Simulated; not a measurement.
# Collinear magnetic orders of MnO2

Does MnO2 prefer parallel or opposed moments?

Method: r²SCAN with U = 2 eV on Mn d; plane-wave spin-polarised DFT, collinear, default PAW files, self-consistent single point.

Most raw output is cut from this account.

In doubt: warnings of the run leave room for a lower electronic state (step 2), so energies may not be the lowest and differences between runs may mislead; couplings from runs with rigid moments are approximate, which bears on exchange couplings and what follows from them.

### 1. The structure

Symmetry: Pnnm, No. 58, orthorhombic system. Conventional cell: a = 4.331 Å, b = 4.462 Å, c = 2.862 Å, α = 90.00°, β = 90.00°, γ = 90.00°. Nearest to Mn lie 6 O at 1.88 to 1.90 Å. O has 3 Mn at 1.88 to 1.90 Å nearest. Farther neighbours and most contacts between anions are not listed.

### 2. Order 1, typed as ferro ++

The first start has every moment pointing the same way.

input.yaml reads:

```yaml
crystal:
  lattice:
    - [4.33057597, 0.0, 0.0]
    - [0.0, 4.46231267, 0.0]
    - [0.0, 0.0, 2.8624768]
  atoms:
    - { symbol: Mn, position: [0.0, 0.0, 0.0], spin: 4.5 }
    - { symbol: Mn, position: [0.5, 0.5, 0.5], spin: 4.5 }
    - { symbol: O, position: [0.78600764, 0.17703733, 0.5] }
    - { symbol: O, position: [0.71399236, 0.67703733, 0.0] }
    - { symbol: O, position: [0.28600764, 0.32296267, 0.0] }
    - { symbol: O, position: [0.21399236, 0.82296267, 0.5] }
magnetization:
  spin_polarized: true
kpoints:
  mp_grid: { grid: [6, 6, 8] }
hamiltonian:
  xc: r2scan
  hubbard:
    sites: [{ species: Mn, l: d, u_eff: 2.0 }]
    projectors: ortho-atomic
scf:
  occupations: { method: fermi_dirac, width: 0.05 }
checkpoint:
  write: ground.run
  compress: false
  write_wavefunctions: false
  write_every: 100000
```

Started as:

```
$ dft run input.yaml --threads 4 --pin off --max-ram 8192MiB --backend cpu --events-out ev --progress --plain --runs-dir out
```

It took 12 s on 4 threads of Intel Xeon Platinum 8488C (Sapphire Rapids), shared host; peak memory 0.81 GiB; 43 s of CPU time.

Site moment by atom:

| atom | site moment (μB) |
| --- | --- |
| Mn1 | 2.63 |
| Mn2 | 2.63 |
| O3 | -0.01 |
| O4 | -0.01 |
| O5 | -0.01 |
| O6 | -0.01 |

The run ends ferromagnetic, with moments up to 2.63 μB.

### 3. Start 2: antiferro q=(1/2,0,1/2) +−+−

Wavevectors q are in fractions of the reciprocal vectors of the first cell as typed.

Opposed moments come next.

The shells start from the occupation matrices of the lowest run so far, in the hope that the orders share one orbital state.

This order needs a doubled cell of 12 atoms.

input.yaml reads:

```yaml
crystal:
  lattice:
    - [8.66115194, 0.0, 0.0]
    - [0.0, 4.46231267, 0.0]
    - [4.33057597, 0.0, 2.8624768]
  atoms:
    - { symbol: Mn, position: [0.0, 0.0, 0.0], spin: 4.5 }
    - { symbol: Mn, position: [0.5, 0.0, 0.0], spin: -4.5 }
    - { symbol: Mn, position: [0.0, 0.5, 0.5], spin: 4.5 }
    - { symbol: Mn, position: [0.5, 0.5, 0.5], spin: -4.5 }
    - { symbol: O, position: [0.14300382, 0.17703733, 0.5] }
    - { symbol: O, position: [0.64300382, 0.17703733, 0.5] }
    - { symbol: O, position: [0.35699618, 0.67703733, 0.0] }
    - { symbol: O, position: [0.85699618, 0.67703733, 0.0] }
    - { symbol: O, position: [0.14300382, 0.32296267, 0.0] }
    - { symbol: O, position: [0.64300382, 0.32296267, 0.0] }
    - { symbol: O, position: [0.85699618, 0.82296267, 0.5] }
    - { symbol: O, position: [0.35699618, 0.82296267, 0.5] }
magnetization:
  spin_polarized: true
kpoints:
  mp_grid: { grid: [5, 5, 8] }
hamiltonian:
  xc: r2scan
  hubbard:
    occupation_matrices:
      a0_more:
        matrix:
          - [0.8614, 0.0, 0.0, -0.0225, 0.2039]
          - [0.0, 0.7298, 0.2369, 0.0, 0.0]
          - [0.0, 0.2369, 0.7723, 0.0, 0.0]
          - [-0.0225, 0.0, 0.0, 0.9895, 0.0355]
          - [0.2039, 0.0, 0.0, 0.0355, 0.6529]
      a0_less:
        matrix:
          - [0.1597, 0.0, 0.0, 0.0084, -0.1049]
          - [0.0, 0.26, -0.1075, 0.0, 0.0]
          - [0.0, -0.1075, 0.2385, 0.0, 0.0]
          - [0.0084, 0.0, 0.0, 0.1494, -0.0137]
          - [-0.1049, 0.0, 0.0, -0.0137, 0.2572]
      a1_more:
        matrix:
          - [0.8614, 0.0, 0.0, -0.0225, -0.2039]
          - [0.0, 0.7298, -0.2369, 0.0, 0.0]
          - [0.0, -0.2369, 0.7723, 0.0, 0.0]
          - [-0.0225, 0.0, 0.0, 0.9895, -0.0355]
          - [-0.2039, 0.0, 0.0, -0.0355, 0.6529]
      a1_less:
        matrix:
          - [0.1597, 0.0, 0.0, 0.0084, 0.1049]
          - [0.0, 0.26, 0.1075, 0.0, 0.0]
          - [0.0, 0.1075, 0.2385, 0.0, 0.0]
          - [0.0084, 0.0, 0.0, 0.1494, 0.0137]
          - [0.1049, 0.0, 0.0, 0.0137, 0.2572]
    sites:
      - { site: 0, l: d, u_eff: 2.0, starting_ns: [{ spin: up, occupation_matrix: a0_more }, { spin: down, occupation_matrix: a0_less }] }
      - { site: 1, l: d, u_eff: 2.0, starting_ns: [{ spin: up, occupation_matrix: a0_less }, { spin: down, occupation_matrix: a0_more }] }
      - { site: 2, l: d, u_eff: 2.0, starting_ns: [{ spin: up, occupation_matrix: a1_more }, { spin: down, occupation_matrix: a1_less }] }
      - { site: 3, l: d, u_eff: 2.0, starting_ns: [{ spin: up, occupation_matrix: a1_less }, { spin: down, occupation_matrix: a1_more }] }
    projectors: ortho-atomic
scf:
  occupations: { method: fermi_dirac, width: 0.05 }
  lower_state_search: "off"
checkpoint:
  write: ground.run
  compress: false
  write_wavefunctions: false
  write_every: 100000
```

Wall time 21 s (4 threads); peak memory 1.7 GiB; 81 s of CPU time.

Site moment by atom:

```csv
atom,site moment (μB)
Mn1,2.55
Mn2,-2.55
Mn3,2.55
Mn4,-2.55
O5,-0.01
O6,0.01
O7,0.01
O8,-0.01
O9,-0.01
O10,0.01
O11,-0.01
O12,0.01
```

The run ends antiferromagnetic, with moments up to 2.55 μB, 5.59 meV an atom below the first run in free energy.

### 4. Start 3: antiferro +−

The density is converged from the given moments; the state reached depends on that start.

The shells start from the occupation matrices of the lowest run so far, in the hope that the orders share one orbital state.

input.yaml reads:

```yaml
crystal:
  lattice:
    - [4.33057597, 0.0, 0.0]
    - [0.0, 4.46231267, 0.0]
    - [0.0, 0.0, 2.8624768]
  atoms:
    - { symbol: Mn, position: [0.0, 0.0, 0.0], spin: 4.5 }
    - { symbol: Mn, position: [0.5, 0.5, 0.5], spin: -4.5 }
    - { symbol: O, position: [0.78600764, 0.17703733, 0.5] }
    - { symbol: O, position: [0.71399236, 0.67703733, 0.0] }
    - { symbol: O, position: [0.28600764, 0.32296267, 0.0] }
    - { symbol: O, position: [0.21399236, 0.82296267, 0.5] }
magnetization:
  spin_polarized: true
kpoints:
  mp_grid: { grid: [6, 6, 8] }
hamiltonian:
  xc: r2scan
  hubbard:
    occupation_matrices:
      a0_more:
        matrix:
          - [0.8479, -0.0058, 0.0006, -0.0277, 0.2233]
          - [-0.0058, 0.7218, 0.237, -0.001, 0.0031]
          - [0.0006, 0.237, 0.7788, 0.0, 0.0064]
          - [-0.0277, -0.001, 0.0, 0.9855, 0.0432]
          - [0.2233, 0.0031, 0.0064, 0.0432, 0.6355]
      a0_less:
        matrix:
          - [0.1631, -0.0007, -0.0002, 0.0083, -0.1137]
          - [-0.0007, 0.2655, -0.0971, 0.0016, -0.0004]
          - [-0.0002, -0.0971, 0.2515, 0.0028, 0.0009]
          - [0.0083, 0.0016, 0.0028, 0.163, -0.0134]
          - [-0.1137, -0.0004, 0.0009, -0.0134, 0.2728]
      a1_more:
        matrix:
          - [0.8479, -0.0058, -0.0006, -0.0277, -0.2233]
          - [-0.0058, 0.7218, -0.237, -0.001, -0.0031]
          - [-0.0006, -0.237, 0.7788, 0.0, 0.0064]
          - [-0.0277, -0.001, 0.0, 0.9855, -0.0432]
          - [-0.2233, -0.0031, 0.0064, -0.0432, 0.6355]
      a1_less:
        matrix:
          - [0.1631, -0.0007, 0.0002, 0.0083, 0.1137]
          - [-0.0007, 0.2655, 0.0971, 0.0016, 0.0004]
          - [0.0002, 0.0971, 0.2515, -0.0028, 0.0009]
          - [0.0083, 0.0016, -0.0028, 0.163, 0.0134]
          - [0.1137, 0.0004, 0.0009, 0.0134, 0.2728]
    sites:
      - { site: 0, l: d, u_eff: 2.0, starting_ns: [{ spin: up, occupation_matrix: a0_more }, { spin: down, occupation_matrix: a0_less }] }
      - { site: 1, l: d, u_eff: 2.0, starting_ns: [{ spin: up, occupation_matrix: a1_less }, { spin: down, occupation_matrix: a1_more }] }
    projectors: ortho-atomic
scf:
  occupations: { method: fermi_dirac, width: 0.05 }
  lower_state_search: "off"
checkpoint:
  write: ground.run
  compress: false
  write_wavefunctions: false
  write_every: 100000
```

Elapsed: 19 s, on 4 threads; peak memory 1.1 GiB.

Site moment by atom:

```
atom  site moment (μB)
 Mn1              2.54
 Mn2             -2.54
  O3              0.03
  O4             -0.03
  O5             -0.03
  O6              0.03
```

The run ends antiferromagnetic, with moments up to 2.54 μB, 6.45 meV an atom below the first run in free energy.

### 5. Start 4: antiferro q=(1/2,0,0) +−+−

A self-consistent run from these starting moments shows which magnetic state they lead to.

To compare like with like, the orbital state of the lowest run so far is carried over.

The cell is doubled to 12 atoms to hold this order.

input.yaml reads:

```yaml
crystal:
  lattice:
    - [8.66115194, 0.0, 0.0]
    - [0.0, 4.46231267, 0.0]
    - [0.0, 0.0, 2.8624768]
  atoms:
    - { symbol: Mn, position: [0.0, 0.0, 0.0], spin: 4.5 }
    - { symbol: Mn, position: [0.5, 0.0, 0.0], spin: -4.5 }
    - { symbol: Mn, position: [0.25, 0.5, 0.5], spin: 4.5 }
    - { symbol: Mn, position: [0.75, 0.5, 0.5], spin: -4.5 }
    - { symbol: O, position: [0.39300382, 0.17703733, 0.5] }
    - { symbol: O, position: [0.89300382, 0.17703733, 0.5] }
    - { symbol: O, position: [0.35699618, 0.67703733, 0.0] }
    - { symbol: O, position: [0.85699618, 0.67703733, 0.0] }
    - { symbol: O, position: [0.14300382, 0.32296267, 0.0] }
    - { symbol: O, position: [0.64300382, 0.32296267, 0.0] }
    - { symbol: O, position: [0.10699618, 0.82296267, 0.5] }
    - { symbol: O, position: [0.60699618, 0.82296267, 0.5] }
magnetization:
  spin_polarized: true
kpoints:
  mp_grid: { grid: [3, 6, 8] }
hamiltonian:
  xc: r2scan
  hubbard:
    occupation_matrices:
      a0_more:
        matrix:
          - [0.8506, 0.0, 0.0, -0.0276, 0.2216]
          - [0.0, 0.7129, 0.2439, 0.0, 0.0]
          - [0.0, 0.2439, 0.7763, 0.0, 0.0]
          - [-0.0276, 0.0, 0.0, 0.9852, 0.0441]
          - [0.2216, 0.0, 0.0, 0.0441, 0.6378]
      a0_less:
        matrix:
          - [0.1647, 0.0, 0.0, 0.0066, -0.1114]
          - [0.0, 0.2676, -0.1048, 0.0, 0.0]
          - [0.0, -0.1048, 0.2509, 0.0, 0.0]
          - [0.0066, 0.0, 0.0, 0.1682, -0.0111]
          - [-0.1114, 0.0, 0.0, -0.0111, 0.2721]
      a1_more:
        matrix:
          - [0.8506, 0.0, 0.0, -0.0276, -0.2216]
          - [0.0, 0.7129, -0.2439, 0.0, 0.0]
          - [0.0, -0.2439, 0.7763, 0.0, 0.0]
          - [-0.0276, 0.0, 0.0, 0.9852, -0.0441]
          - [-0.2216, 0.0, 0.0, -0.0441, 0.6378]
      a1_less:
        matrix:
          - [0.1647, 0.0, 0.0, 0.0066, 0.1114]
          - [0.0, 0.2676, 0.1048, 0.0, 0.0]
          - [0.0, 0.1048, 0.2509, 0.0, 0.0]
          - [0.0066, 0.0, 0.0, 0.1682, 0.0111]
          - [0.1114, 0.0, 0.0, 0.0111, 0.2721]
    sites:
      - { site: 0, l: d, u_eff: 2.0, starting_ns: [{ spin: up, occupation_matrix: a0_more }, { spin: down, occupation_matrix: a0_less }] }
      - { site: 1, l: d, u_eff: 2.0, starting_ns: [{ spin: up, occupation_matrix: a0_less }, { spin: down, occupation_matrix: a0_more }] }
      - { site: 2, l: d, u_eff: 2.0, starting_ns: [{ spin: up, occupation_matrix: a1_more }, { spin: down, occupation_matrix: a1_less }] }
      - { site: 3, l: d, u_eff: 2.0, starting_ns: [{ spin: up, occupation_matrix: a1_less }, { spin: down, occupation_matrix: a1_more }] }
    projectors: ortho-atomic
scf:
  occupations: { method: fermi_dirac, width: 0.05 }
  lower_state_search: "off"
checkpoint:
  write: ground.run
  compress: false
  write_wavefunctions: false
  write_every: 100000
```

Run time: 22 s. Hardware: 4 threads; peak memory 1.2 GiB.

The run ends antiferromagnetic, with moments up to 2.57 μB, 4.90 meV an atom below the first run in free energy.

### 6. Run 5 (antiferro q=(1/2,0,1/2) +−+−)

An open shell under U can end in several orbital states, so this order is run again from the occupation matrices of the lowest run so far.

Changes to input.yaml since step 5:

```diff
@@ -4,3 +4,3 @@
     - [0.0, 4.46231267, 0.0]
-    - [0.0, 0.0, 2.8624768]
+    - [4.33057597, 0.0, 2.8624768]
   atoms:
@@ -8,6 +8,6 @@
     - { symbol: Mn, position: [0.5, 0.0, 0.0], spin: -4.5 }
-    - { symbol: Mn, position: [0.25, 0.5, 0.5], spin: 4.5 }
-    - { symbol: Mn, position: [0.75, 0.5, 0.5], spin: -4.5 }
-    - { symbol: O, position: [0.39300382, 0.17703733, 0.5] }
-    - { symbol: O, position: [0.89300382, 0.17703733, 0.5] }
+    - { symbol: Mn, position: [0.0, 0.5, 0.5], spin: 4.5 }
+    - { symbol: Mn, position: [0.5, 0.5, 0.5], spin: -4.5 }
+    - { symbol: O, position: [0.14300382, 0.17703733, 0.5] }
+    - { symbol: O, position: [0.64300382, 0.17703733, 0.5] }
     - { symbol: O, position: [0.35699618, 0.67703733, 0.0] }
@@ -16,4 +16,4 @@
     - { symbol: O, position: [0.64300382, 0.32296267, 0.0] }
-    - { symbol: O, position: [0.10699618, 0.82296267, 0.5] }
-    - { symbol: O, position: [0.60699618, 0.82296267, 0.5] }
+    - { symbol: O, position: [0.85699618, 0.82296267, 0.5] }
+    - { symbol: O, position: [0.35699618, 0.82296267, 0.5] }
 magnetization:
@@ -21,3 +21,3 @@
 kpoints:
-  mp_grid: { grid: [3, 6, 8] }
+  mp_grid: { grid: [5, 5, 8] }
 hamiltonian:
```

The job ended after 21 s (4 threads; peak memory 1.7 GiB; 83 s of CPU time).

The run ends antiferromagnetic, with moments up to 2.55 μB, 5.59 meV an atom below the first run in free energy.

It ends on the same state as the earlier run of this order.

### 7. Order 6, typed as ferro ++

The same order again, its shells started from the orbital state of the lowest run.

input.yaml reads:

```yaml
crystal:
  lattice:
    - [4.33057597, 0.0, 0.0]
    - [0.0, 4.46231267, 0.0]
    - [0.0, 0.0, 2.8624768]
  atoms:
    - { symbol: Mn, position: [0.0, 0.0, 0.0], spin: 4.5 }
    - { symbol: Mn, position: [0.5, 0.5, 0.5], spin: 4.5 }
    - { symbol: O, position: [0.78600764, 0.17703733, 0.5] }
    - { symbol: O, position: [0.71399236, 0.67703733, 0.0] }
    - { symbol: O, position: [0.28600764, 0.32296267, 0.0] }
    - { symbol: O, position: [0.21399236, 0.82296267, 0.5] }
magnetization:
  spin_polarized: true
kpoints:
  mp_grid: { grid: [6, 6, 8] }
hamiltonian:
  xc: r2scan
  hubbard:
    occupation_matrices:
      a0_more:
        matrix:
          - [0.8506, 0.0, 0.0, -0.0276, 0.2216]
          - [0.0, 0.7129, 0.2439, 0.0, 0.0]
          - [0.0, 0.2439, 0.7763, 0.0, 0.0]
          - [-0.0276, 0.0, 0.0, 0.9852, 0.0441]
          - [0.2216, 0.0, 0.0, 0.0441, 0.6378]
      a0_less:
        matrix:
          - [0.1647, 0.0, 0.0, 0.0066, -0.1114]
          - [0.0, 0.2676, -0.1048, 0.0, 0.0]
          - [0.0, -0.1048, 0.2509, 0.0, 0.0]
          - [0.0066, 0.0, 0.0, 0.1682, -0.0111]
          - [-0.1114, 0.0, 0.0, -0.0111, 0.2721]
      a1_more:
        matrix:
          - [0.8506, 0.0, 0.0, -0.0276, -0.2216]
          - [0.0, 0.7129, -0.2439, 0.0, 0.0]
          - [0.0, -0.2439, 0.7763, 0.0, 0.0]
          - [-0.0276, 0.0, 0.0, 0.9852, -0.0441]
          - [-0.2216, 0.0, 0.0, -0.0441, 0.6378]
      a1_less:
        matrix:
          - [0.1647, 0.0, 0.0, 0.0066, 0.1114]
          - [0.0, 0.2676, 0.1048, 0.0, 0.0]
          - [0.0, 0.1048, 0.2509, 0.0, 0.0]
          - [0.0066, 0.0, 0.0, 0.1682, 0.0111]
          - [0.1114, 0.0, 0.0, 0.0111, 0.2721]
    sites:
      - { site: 0, l: d, u_eff: 2.0, starting_ns: [{ spin: up, occupation_matrix: a0_more }, { spin: down, occupation_matrix: a0_less }] }
      - { site: 1, l: d, u_eff: 2.0, starting_ns: [{ spin: up, occupation_matrix: a1_more }, { spin: down, occupation_matrix: a1_less }] }
    projectors: ortho-atomic
scf:
  occupations: { method: fermi_dirac, width: 0.05 }
  lower_state_search: "off"
checkpoint:
  write: ground.run
  compress: false
  write_wavefunctions: false
  write_every: 100000
```

Run time: 13 s. Hardware: 4 threads; peak memory 0.79 GiB; 48 s of CPU time.

The run ends ferromagnetic, with moments up to 2.63 μB.

It ends on the same state as the earlier run of this order.

### 8. Ranking

Lowest of the starts tried; no proof of the ground state. Ranking, by row:

```csv
typed order,final state,order kept,energy over the lowest (meV an atom),energy (meV a magnetic atom),largest moment (μB),net moment (μB a cell),atoms
antiferro +-,antiferromagnetic,yes,0,0,2.543,0,6
"antiferro q=(1/2,0,1/2) +-+-",antiferromagnetic,yes,0.859,2.576,2.551,0,12
"antiferro q=(1/2,0,0) +-+-",antiferromagnetic,yes,1.551,4.652,2.574,0,12
ferro ++,ferromagnetic,yes,6.453,19.36,2.626,6.001,6
```

### 9. Against a Heisenberg model

Couplings from a run on the lowest state (rigid moments), the nearest shells, then any above a tenth of the largest J:

| pair | distance (Å) | mean J (meV) | range within the shell (meV) |
| --- | --- | --- | --- |
| Mn–Mn | 2.86 | -0.663 | 0 |
| Mn–Mn | 3.42 | -1.97 | 0 |
| Mn–Mn | 4.33 | -0.458 | 0 |
| Mn–Mn | 4.46 | -0.0784 | 0 |
| Mn–Mn | 5.19 | -0.132 | 0 |
| Mn–Mn | 5.30 | 0.0505 | 0.39 |
| Mn–Mn | 5.72 | -0.224 | 0 |
| Mn–Mn | 6.22 | -0.332 | 0.50 |

With E = −Σ J e·e over ordered pairs, summed pair by pair out to 10.49 Å, the orders cost (meV a magnetic atom):

```csv
typed order,self-consistent,from the couplings
antiferro +-,0.0,0.0
"antiferro q=(1/2,0,1/2) +-+-",2.6,5.0
"antiferro q=(1/2,0,0) +-+-",4.7,10.0
ferro ++,19.4,28.6
```

### 10. Summary of results

| Property | Result |
| --- | --- |
| lowest state found | antiferromagnetic (typed antiferro +−) |
| largest site moment in that state | 2.54 μB |
| net moment a cell in that state | 0 μB |
| next state | antiferromagnetic, 2.58 meV a magnetic atom higher |

In words: Of the runs that finished, the antiferromagnetic state from the start «antiferro +−» lies lowest, with moments up to 2.54 μB, 2.6 meV a magnetic atom below the next, another antiferromagnetic state. The moments on Mn change by no more than 4 % between the orders, so they keep their size. A coupling run on the lowest state with moments reads a negative rotation (-2.3 meV a cell at q = (0.00, 0.00, 0.20) of its cell, a point of a coarse mesh), so another order, collinear or not, may lie lower; for orders in the ranking the self-consistent energies outweigh this reading. The couplings rank the orders as the self-consistent runs do; the largest miss is 9.24 meV, on an order at 19.4 meV.

What this leaves open: The k meshes of the cells are not all equivalent, which blurs small differences. Only 4 distinct collinear end states were compared; further patterns, canted and longer-period orders are not in the ranking. The cell is a computed entry of a database, at its computed volume; whether it is the phase that this substance takes at low temperature was not checked, so the results belong to this structure alone. The program's own search for lower states was off in the run that this rests on.

[Logs and program files are shortened in this print: banners, set-up blocks, solver, clock and traceback lines can be left out without a mark of their own.]

[Logs are printed without paths, hosts, clocks, repeated set-up lines and the standing remarks that a program may print on its own settings, such as how far it seeks lower states.]

[Hosts, paths, dates, database ids (printed as entryN), source tags and the programs' standing remarks are cut or masked in the printed files.]

[Where a cell is said to come from a database of computed structures, the database is the Materials Project.]
